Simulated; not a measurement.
In doubt: one-shot GW on d or f shells is unsure, so the values of those runs are not to be relied on.

Rows from a G0W0 calculation on FeS2 (Marcasite) (G0W0 on PBE, plane waves, PAW; 4×2×4 mesh, 296 empty bands, screening to 138 eV), in eV. Spin-orbit coupling is left out.

The database entry behind the starting cell differs from later determinations by our own check (an axis about 0.6 % short against later determinations), so it need not match the best structure at ambient conditions.

| row | k | band | start | Σx | Σc at the solution | Vxc |
| --- | --- | --- | --- | --- | --- | --- |
| A | Γ | v1 | 12.193 | -30.762 | 2.956 | -28.446 |
| B | Γ | c2 | 14.130 | -25.523 | -3.877 | -30.242 |
| C | Γ | c1 | 13.861 | -11.836 | -3.783 | -15.713 |
| D | (0.250, 0.000, 0.250) | c2 | 14.389 | -21.678 | -4.725 | -27.091 |
| E | (0.250, 0.000, 0.250) | v1 | 12.675 | -33.051 | 5.293 | -28.288 |
| F | (0.250, 0.000, 0.250) | c1 | 14.047 | -20.608 | -5.615 | -26.968 |

Q: Work out each quasiparticle level and how far it moved.

The quasiparticle equation reads E = start + Σx + Σc(E) − Vxc.

| row | E (eV) | shift (eV) |
| --- | --- | --- |
| A | 12.833 | +0.641 |
| B | 14.971 | +0.841 |
| C | 13.954 | +0.093 |
| D | 15.077 | +0.688 |
| E | 13.205 | +0.529 |
| F | 14.792 | +0.745 |

The gap over the computed points goes from 0.90 eV to 0.75 eV.

Limits: not at the basis limit; no spin polarisation; d states lean on the start; coarse k mesh.

Measured cost: 25 s on 1 × NVIDIA H100 80GB HBM3 (shared by up to 6 runs) with 3 threads of AMD EPYC 7R13 (Zen 3), shared host (G0W0, PBE, FeS2, 6 atoms, k-mesh 4×2×4, cutoff 420 eV, 296 empty bands, screening cutoff 138 eV, contour deformation).

[Runs of the session that timed out or met a known fault of the program may be left out.]

[Cells called generated may have been cut or substituted from an entry of the Crystallography Open Database or the Materials Project.]

[Hosts, paths, dates, database ids (printed as entryN), source tags and the programs' standing remarks are cut or masked in the printed files.]
